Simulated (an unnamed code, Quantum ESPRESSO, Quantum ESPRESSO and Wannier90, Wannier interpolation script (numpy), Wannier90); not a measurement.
## BiSb: spin Hall conductivity from Wannier functions

How well does BiSb turn a charge current into a spin current?

Main program and level: Quantum ESPRESSO and Wannier90; PBE, plane waves, spinors with spin–orbit coupling; Wannier interpolation.

## Step 1: The structure

The structure is trigonal, space group R3m (No. 160). Conventional cell: a = 4.453 Å, b = 4.453 Å, c = 11.925 Å, α = 90.00°, β = 90.00°, γ = 120.00°. Nearest to Sb lie 3 Bi at 3.01 Å. Nearest to Bi lie 3 Sb at 3.01 Å. Farther neighbours are not listed.

Structure file:

```cif
data_structure
_symmetry_space_group_name_H-M 'R3m:H'
_symmetry_Int_Tables_number 160
_cell_length_a 4.4526
_cell_length_b 4.4526
_cell_length_c 11.9254
_cell_angle_alpha 90.000
_cell_angle_beta 90.000
_cell_angle_gamma 120.000
_cell_volume 204.75
loop_
_atom_site_label
_atom_site_type_symbol
_atom_site_symmetry_multiplicity
_atom_site_Wyckoff_symbol
_atom_site_fract_x
_atom_site_fract_y
_atom_site_fract_z
_atom_site_occupancy
Sb1 Sb 3 a 0.66667 0.33333 0.10136 1
Bi1 Bi 3 a 0.00000 0.00000 0.23197 1
```

The cell is taken from the Materials Project. The cell comes from a database of computed structures and need not be a phase that has been made.

## Step 2: SCF on spinors

Without spin–orbit coupling the spin Hall conductivity of a non-magnetic crystal vanishes, so the run uses two-component states. It also sets the energy scale for the windows of the Wannier step.

scf.in

```
&control
  calculation = 'scf', prefix = 'w', outdir = './tmp', pseudo_dir = './pseudo'
/
&system
  ibrav = 0, nat = 2, ntyp = 2
  ecutwfc = 68
  occupations = 'smearing', smearing = 'mp', degauss = 0.009996
  nbnd = 39
  noncolin = .true., lspinorb = .true.
/
&electrons
  conv_thr = 1e-09, mixing_beta = 0.7, mixing_mode = 'plain', electron_maxstep = 100
/
CELL_PARAMETERS angstrom
 2.22629564 1.28535239 3.97514957
 -2.22629564 1.28535239 3.97514957
 0.00000000 -2.57070477 3.97514957
ATOMIC_SPECIES
 Sb 1.0 Sb.upf
 Bi 1.0 Bi.upf
ATOMIC_POSITIONS crystal
 Sb 0.76803116 0.76803116 0.76803116
 Bi 0.23196749 0.23196749 0.23196749
K_POINTS automatic
 6 6 6 0 0 0
```

Started as:

```bash
$ OMP_NUM_THREADS=1 mpirun -n 2 pw.x -nk 2 -in scf.in > scf.out
```

The program printed:

```text
[excerpt: banner, timings and solver notes left out]
Program PWSCF v.7.5 starts
     bravais-lattice index     =            0
     lattice parameter (alat)  =       8.9459  a.u.
     unit-cell volume          =     460.5814 (a.u.)^3
     number of atoms/cell      =            2
     number of atomic types    =            2
     number of electrons       =        30.00
     number of Kohn-Sham states=           39
     kinetic-energy cutoff     =      68.0000  Ry
     charge density cutoff     =     272.0000  Ry
     scf convergence threshold =      1.0E-09
     mixing beta               =       0.7000
     number of iterations used =            8  plain     mixing
     Exchange-correlation= PBE
                           (   1   4   3   4   0   0   0)
     Non magnetic calculation with spin-orbit
     celldm(1)=   8.945880  celldm(2)=   0.000000  celldm(3)=   0.000000
     celldm(4)=   0.000000  celldm(5)=   0.000000  celldm(6)=   0.000000
     crystal axes: (cart. coord. in units of alat)
               a(1) = (   0.470282   0.271518   0.839710 )
               a(2) = (  -0.470282   0.271518   0.839710 )
               a(3) = (   0.000000  -0.543035   0.839710 )
     reciprocal axes: (cart. coord. in units 2 pi/alat)
               b(1) = (  1.063191  0.613834  0.396962 )
               b(2) = ( -1.063191  0.613834  0.396962 )
               b(3) = (  0.000000 -1.227667  0.396962 )
     PseudoPot. # 1 for Sb read from file:
     ./pseudo/Sb.upf
     Pseudo is Norm-conserving + core correction, Zval = 15.0
     Generated using ONCVPSP code by D. R. Hamann
     PseudoPot. # 2 for Bi read from file:
     ./pseudo/Bi.upf
     Pseudo is Norm-conserving + core correction, Zval = 15.0
     Generated using ONCVPSP code by D. R. Hamann
     atomic species   valence    mass     pseudopotential
     Sb               15.00     1.00000     Sb( 1.00)
     Bi               15.00     1.00000     Bi( 1.00)
      6 Sym. Ops. (no inversion) found
   Cartesian axes
     site n.     atom                  positions (alat units)
         1        Sb     tau(   1) = (  -0.0000000   0.0000000   1.9347701  )
         2        Bi     tau(   2) = (  -0.0000000   0.0000000   0.5843562  )
     number of k points=    32  Methfessel-Paxton smearing, width (Ry)=  0.0100
                       cart. coord. in units 2pi/alat
        k(    1) = (   0.0000000   0.0000000   0.0000000), wk =   0.0046296
        k(    2) = (   0.0000000  -0.2046112   0.0661604), wk =   0.0277778
[... cut ...]
   -18.9479 -18.9479 -14.8531 -14.8528 -14.8455 -14.8443 -11.8791 -11.8768
   -11.8678 -11.8673 -11.8540 -11.8535  -1.4260  -1.4252   0.6818   0.7251
     4.9236   5.1569   6.9077   7.0725   7.8325   7.8573  11.3005  11.3087
    12.3518  12.3532  14.5228  14.5762  14.9199  14.9416  16.6313
          k = 0.8860 0.5115-0.2646 (  4349 PWs)   bands (ev):
   -20.2053 -20.2053 -20.1913 -20.1911 -18.9686 -18.9685 -18.9575 -18.9575
   -18.9478 -18.9478 -14.8539 -14.8537 -14.8449 -14.8440 -11.8795 -11.8779
   -11.8664 -11.8664 -11.8555 -11.8551  -1.9001  -1.8966   0.7943   0.8207
     6.1512   6.5758   7.3458   7.6663   8.4027   8.4858  10.6860  10.9719
    11.6560  11.8028  12.6544  12.8681  15.0103  15.0503  17.5184
          k = 0.8860 0.3069-0.1985 (  4358 PWs)   bands (ev):
   -20.2053 -20.2053 -20.1913 -20.1912 -18.9683 -18.9681 -18.9578 -18.9577
   -18.9477 -18.9476 -14.8540 -14.8522 -14.8454 -14.8441 -11.8797 -11.8758
   -11.8681 -11.8670 -11.8543 -11.8538  -1.5214  -1.5186   0.7623   0.8090
     5.1434   5.6093   5.9031   6.3282   9.1509   9.2164   9.9991  10.2061
    13.3484  13.5995  14.0013  14.0375  15.3310  15.4242  15.7849
          k = 0.0000 0.0000-0.5954 (  4298 PWs)   bands (ev):
   -20.2044 -20.2044 -20.1902 -20.1902 -18.9680 -18.9680 -18.9564 -18.9564
   -18.9470 -18.9470 -14.8544 -14.8544 -14.8443 -14.8443 -11.8798 -11.8798
   -11.8653 -11.8653 -11.8561 -11.8561  -2.0357  -2.0357   0.6254   0.6254
     7.7917   7.7917   8.6920   8.6920   9.0555   9.0555   9.7589   9.7589
    10.6096  10.6096  10.8175  10.8175  16.3210  16.3210  18.1847
     the Fermi energy is     9.4143 ev
!    total energy              =    -345.64138470 Ry
     estimated scf accuracy    <          5.3E-10 Ry
     smearing contrib. (-TS)   =      -0.00006507 Ry
     internal energy E=F+TS    =    -345.64131963 Ry
     The total energy is F=E-TS. E is the sum of the following terms:
     one-electron contribution =    -132.52948302 Ry
     hartree contribution      =      82.18992067 Ry
     xc contribution           =     -88.50156892 Ry
     ewald contribution        =    -206.80018836 Ry
     convergence has been achieved in   8 iterations
     XML data file, charge density, pseudopotentials, collected wavefunctions
     Called by init_run:
     Called by electrons:
     Called by c_bands:
     Called by *egterg:
     Called by h_psi:
                                        0.00s GPU  (     731 calls)
     General routines
     Parallel routines
=------------------------------------------------------------------------------=
   JOB DONE.
=------------------------------------------------------------------------------=
=------------------------------------------------------------------------------=
   JOB DONE.
=------------------------------------------------------------------------------=
```

Wall time 84 s (2 MPI ranks of Arm Neoverse V2, shared host); 2.8 min of CPU time.

Read from the output:

| Item | Value |
| --- | --- |
| Fermi energy | 9.414 eV |

The run, held to time reversal, converged; its Fermi energy lies at 9.41 eV on this program's zero.

## Step 3: States along a path

A path that lies mostly off the mesh serves as the test of the interpolation.

bands.in

```
&control
  calculation = 'bands', prefix = 'w', outdir = './tmp', pseudo_dir = './pseudo', verbosity = 'low'
/
&system
  ibrav = 0, nat = 2, ntyp = 2
  ecutwfc = 68
  occupations = 'smearing', smearing = 'mp', degauss = 0.009996
  nbnd = 39
  noncolin = .true., lspinorb = .true.
/
&electrons
  conv_thr = 1e-09, mixing_beta = 0.7, mixing_mode = 'plain', electron_maxstep = 100, diago_full_acc = .true.
/
CELL_PARAMETERS angstrom
 2.22629564 1.28535239 3.97514957
 -2.22629564 1.28535239 3.97514957
 0.00000000 -2.57070477 3.97514957
ATOMIC_SPECIES
 Sb 1.0 Sb.upf
 Bi 1.0 Bi.upf
ATOMIC_POSITIONS crystal
 Sb 0.76803116 0.76803116 0.76803116
 Bi 0.23196749 0.23196749 0.23196749
K_POINTS crystal_b
6
 0.00000000 0.00000000 0.00000000 10
 0.50000000 0.50000000 0.50000000 10
 0.76363118 0.23636882 0.50000000 10
 0.50000000 -0.23636882 0.23636882 10
 0.50000000 -0.00000000 0.00000000 10
 0.00000000 0.00000000 0.00000000 10
```

Started as:

```bash
$ OMP_NUM_THREADS=1 mpirun -n 2 pw.x -nk 2 -in bands.in > bands.out
```

The program printed:

```text
[excerpt: banner, timings and solver notes left out]
[banner, memory and clock lines left out]
     bravais-lattice index     =            0
     lattice parameter (alat)  =       8.9459  a.u.
     unit-cell volume          =     460.5814 (a.u.)^3
     number of atoms/cell      =            2
     number of atomic types    =            2
     number of electrons       =        30.00
     number of Kohn-Sham states=           39
     kinetic-energy cutoff     =      68.0000  Ry
     charge density cutoff     =     272.0000  Ry
     Exchange-correlation= PBE
[...]
12.2902  12.3978  12.7438  12.7477  14.9176  14.9755  15.0843
          k = 0.0000 0.0000 0.0000 (  4369 PWs)   bands (ev):
   -20.2061 -20.2061 -20.1926 -20.1926 -18.9694 -18.9694 -18.9596 -18.9596
   -18.9496 -18.9496 -14.8526 -14.8526 -14.8447 -14.8447 -11.8756 -11.8756
   -11.8659 -11.8659 -11.8598 -11.8598  -3.1059  -3.1059   3.3504   3.3504
     6.9246   6.9246   8.3486   8.3486   8.6253   8.6253  10.9156  10.9156
    12.3835  12.3835  12.8306  12.8306  15.0659  15.0659  15.2152
     XML data file, pseudopotentials, collected wavefunctions
                                        0.00s GPU  (    1622 calls)
                                        0.00s GPU  (    1622 calls)
```

Wall time 2 min (2 MPI ranks); 4 min of CPU time.

## Step 4: Non-self-consistent run

This interface needs every point of a uniform mesh, without symmetry, and many empty states for the outer window.

nscf.in

```
&control
  calculation = 'nscf', prefix = 'w', outdir = './tmp', pseudo_dir = './pseudo', verbosity = 'low'
/
&system
  ibrav = 0, nat = 2, ntyp = 2
  ecutwfc = 68
  occupations = 'smearing', smearing = 'mp', degauss = 0.009996
  nbnd = 46
  noncolin = .true., lspinorb = .true.
  nosym = .true., noinv = .true.
/
&electrons
  conv_thr = 1e-09, mixing_beta = 0.7, mixing_mode = 'plain', electron_maxstep = 100, diago_full_acc = .true.
/
CELL_PARAMETERS angstrom
 2.22629564 1.28535239 3.97514957
 -2.22629564 1.28535239 3.97514957
 0.00000000 -2.57070477 3.97514957
ATOMIC_SPECIES
 Sb 1.0 Sb.upf
 Bi 1.0 Bi.upf
ATOMIC_POSITIONS crystal
 Sb 0.76803116 0.76803116 0.76803116
 Bi 0.23196749 0.23196749 0.23196749
K_POINTS crystal
64
 0.0000000000 0.0000000000 0.0000000000 0.01562500
 0.0000000000 0.0000000000 0.2500000000 0.01562500
 0.0000000000 0.0000000000 0.5000000000 0.01562500
 ... (the rest of the uniform mesh)
```

Started as:

```bash
$ OMP_NUM_THREADS=1 mpirun -n 2 pw.x -nk 2 -in nscf.in > nscf.out
```

The program printed:

```text
[excerpt: banner, timings and solver notes left out]
[banner, memory and clock lines left out]
     bravais-lattice index     =            0
     lattice parameter (alat)  =       8.9459  a.u.
     unit-cell volume          =     460.5814 (a.u.)^3
     number of atoms/cell      =            2
     number of atomic types    =            2
     number of electrons       =        30.00
     number of Kohn-Sham states=           46
     kinetic-energy cutoff     =      68.0000  Ry
     charge density cutoff     =     272.0000  Ry
[...]
-18.9485 -18.9485 -14.8539 -14.8534 -14.8446 -14.8446 -11.8778 -11.8778
   -11.8659 -11.8654 -11.8580 -11.8580  -2.6861  -2.6861   1.9620   1.9620
     7.3843   7.3843   8.6689   8.6689   8.7681   8.7707  10.2787  10.2787
    11.5598  11.5598  11.6164  11.6297  14.7202  14.7202  16.0464  16.0701
    16.0701  16.0743  18.3761  18.3761  18.8850  18.8850
     the Fermi energy is     9.2415 ev
     (compare with:     9.4143 eV, computed in scf)
     XML data file, pseudopotentials, collected wavefunctions
                                        0.00s GPU  (    1694 calls)
                                        0.00s GPU  (    1694 calls)
```

Elapsed: 3.4 min, on 2 MPI ranks.

## Step 5: The interface to Wannier90

Overlaps between neighbouring points give spreads and the position operator; the spin matrices serve the spin current.

pw2wan.in

```
&inputpp
  outdir = './tmp', prefix = 'w', seedname = 'w'
  write_mmn = .true., write_amn = .true., write_spn = .true., spn_formatted = .true.
/
```

Started as:

```bash
$ OMP_NUM_THREADS=1 mpirun -n 2 pw2wannier90.x -in pw2wan.in > pw2wannier90.out
```

The program printed:

```text
[excerpt: banner, timings and solver notes left out]
[banner, memory and clock lines left out]
     Reading nscf_save data
     ./tmp/w.save/
     IMPORTANT: XC functional enforced from input :
     Exchange-correlation= PBE
                           (   1   4   3   4   0   0   0)
     Any further DFT definition will be discarded
     Please, verify this is what you really want
     Reading collected, re-writing distributed wavefunctions
      Spin CASE ( non-collinear )
  Wannier mode is: standalone
  -----------------
  *** Reading nnkp
  -----------------
[...]
0.000000    0.000000    1.934767  1  1  1    1.000000
[... cut ...]
  *** Compute  A projections
  Number of local k points =       64
  AMN calculated
  ---------------
  *** Compute  M
  ---------------
  Number of local k points =       64
  MMN calculated
  ------------------
  *** Compute  Spin
  ------------------
  Number of local k points =       64
  SPIN calculated
  *** Orbital terms are not computed
  *** SHC terms are not computed
  ----------------
  *** Write bands
  ----------------
  *** Plot info is not printed
  *** Parity info is not printed
  ------------
  *** Stop pp
  ------------
     Internal routines:
     Internal routines:
```

It took 30 s on 2 MPI ranks.

## Step 6: Wannier90

The subspace is chosen for smoothness across the zone with the frozen states kept; with no localisation steps the functions are the projections of the trial orbitals on that subspace.

w.win

```
num_wann = 16
num_bands = 26
exclude_bands = 1-20
dis_win_max = 16.26
dis_froz_max = 10.56
dis_num_iter = 100
dis_conv_tol = 1e-7
dis_mix_ratio = 0.8
num_iter = 0
conv_tol = 1e-6
conv_window = 4
num_print_cycles = 50
guiding_centres = true
spinors = true
spn_formatted = true
write_u_matrices = true
begin projections
f=0.768031,0.768031,0.768031:s;p
f=0.231967,0.231967,0.231967:s;p
end projections
begin unit_cell_cart
ang
 2.22629564 1.28535239 3.97514957
 -2.22629564 1.28535239 3.97514957
 0.00000000 -2.57070477 3.97514957
end unit_cell_cart
begin atoms_frac
Sb 0.76803116 0.76803116 0.76803116
Bi 0.23196749 0.23196749 0.23196749
end atoms_frac
mp_grid = 4 4 4
begin kpoints
 0.0000000000 0.0000000000 0.0000000000
 0.0000000000 0.0000000000 0.2500000000
 0.0000000000 0.0000000000 0.5000000000
 ... (the rest of the uniform mesh)
end kpoints
```

Started as:

```bash
$ OMP_NUM_THREADS=1 mpirun -n 2 wannier90.x w > wannier90.out
```

The program printed:

```text
[excerpt: banners, tables of k-points and intermediate centres left out]
                                    SYSTEM
                                    ------
                              Lattice Vectors (Ang)
                    a_1     2.226296   1.285352   3.975150
                    a_2    -2.226296   1.285352   3.975150
                    a_3     0.000000  -2.570705   3.975150
                   Unit Cell Volume:      68.25112  (Ang^3)
                        Reciprocal-Space Vectors (Ang^-1)
                    b_1     1.411130   0.814716   0.526872
                    b_2    -1.411130   0.814716   0.526872
                    b_3     0.000000  -1.629433   0.526872
 *----------------------------------------------------------------------------*
 |   Site       Fractional Coordinate          Cartesian Coordinate (Ang)     |
 +----------------------------------------------------------------------------+
 | sb   1   0.76803   0.76803   0.76803   |    0.00000   0.00000   9.15912    |
 | bi   1   0.23197   0.23197   0.23197   |   -0.00000   0.00000   2.76632    |
 *----------------------------------------------------------------------------*
                                ------------
                                K-POINT GRID
                                ------------
             Grid size =  4 x  4 x  4      Total points =   64
 *---------------------------------- MAIN ------------------------------------*
 |  Number of Wannier Functions               :                16             |
 |  Number of Objective Wannier Functions     :                16             |
 |  Number of input Bloch states              :                26             |
[... cut ...]
                   ------------------------------------------
 +---------------------------------------------------------------------+<-- DIS
 |  Iter     Omega_I(i-1)      Omega_I(i)      Delta (frac.)    Time   |<-- DIS
 +---------------------------------------------------------------------+<-- DIS
[... further iterations ...]
             <<<      Delta < 1.000E-07  over  3 iterations     >>>
             <<< Disentanglement convergence criteria satisfied >>>
        Final Omega_I    27.27382143 (Ang^2)
 +----------------------------------------------------------------------------+
 Writing checkpoint file w.chk... done
 *------------------------------- WANNIERISE ---------------------------------*
[... further iterations ...]
 | Iter  Delta Spread     RMS Gradient      Spread (Ang^2)  |<-- CONV
 +--------------------------------------------------------------------+<-- CONV
 Initial State
      0     0.392E+02     0.0000000000       39.1593990908  <-- CONV
 Final State
  WF centre and spread    1  ( -0.000000,  0.000000,  9.168837 )     1.57369778
  WF centre and spread    2  (  0.000000, -0.000000,  9.168837 )     1.57369778
  WF centre and spread    3  ( -0.000000,  0.000000,  9.167885 )     2.63243847
  WF centre and spread    4  (  0.000000, -0.000000,  9.167885 )     2.63243847
  WF centre and spread    5  (  0.000000,  0.063616,  9.112402 )     2.66776340
  WF centre and spread    6  ( -0.000000,  0.063616,  9.112402 )     2.66776340
  WF centre and spread    7  ( -0.000000, -0.066366,  9.112432 )     2.66782616
  WF centre and spread    8  (  0.000000, -0.066366,  9.112432 )     2.66782616
  WF centre and spread    9  ( -0.000000,  0.000000,  2.760026 )     1.45161522
  WF centre and spread   10  ( -0.000000, -0.000000,  2.760026 )     1.45161522
  WF centre and spread   11  ( -0.000000,  0.000000,  2.760389 )     2.82969739
  WF centre and spread   12  (  0.000000, -0.000000,  2.760389 )     2.82969739
  WF centre and spread   13  (  0.000000, -0.065852,  2.813844 )     2.87828163
  WF centre and spread   14  (  0.000000, -0.065852,  2.813844 )     2.87828163
  WF centre and spread   15  ( -0.000000,  0.068969,  2.813809 )     2.87837949
  WF centre and spread   16  ( -0.000000,  0.068969,  2.813809 )     2.87837949
  Sum of centres and spreads (  0.000000,  0.000734, 95.419245 )    39.15939909
         Spreads (Ang^2)       Omega I      =    27.273821427
        ================       Omega D      =     0.054009461
                               Omega OD     =    11.831568203
    Final Spread (Ang^2)       Omega Total  =    39.159399091
 Writing checkpoint file w.chk... done
 *---------------------------------------------------------------------------*
 |                               PLOTTING                                    |
 *---------------------------------------------------------------------------*
 All done: wannier90 exiting
```

Hardware: 2 MPI ranks.

Numbers from this step:

* gauge-invariant spread: 27.27 Å²
* diagonal spread: 0.05401 Å²
* off-diagonal spread: 11.83 Å²
* total spread: 39.16 Å²

[end of part 1 of 3]

[Logs and program files are shortened in this print: banners, set-up blocks, solver, clock and traceback lines can be left out without a mark of their own.]

[Logs are printed without paths, hosts, clocks, repeated set-up lines and the standing remarks that a program may print on its own settings, such as how far it seeks lower states.]

[Hosts, paths, dates, database ids (printed as entryN), source tags and the programs' standing remarks are cut or masked in the printed files.]

[Where a cell is said to come from a database of computed structures, the database is the Materials Project.]

[Lattice constants of own cells that a recipe calls measured were typed without a cited source.]
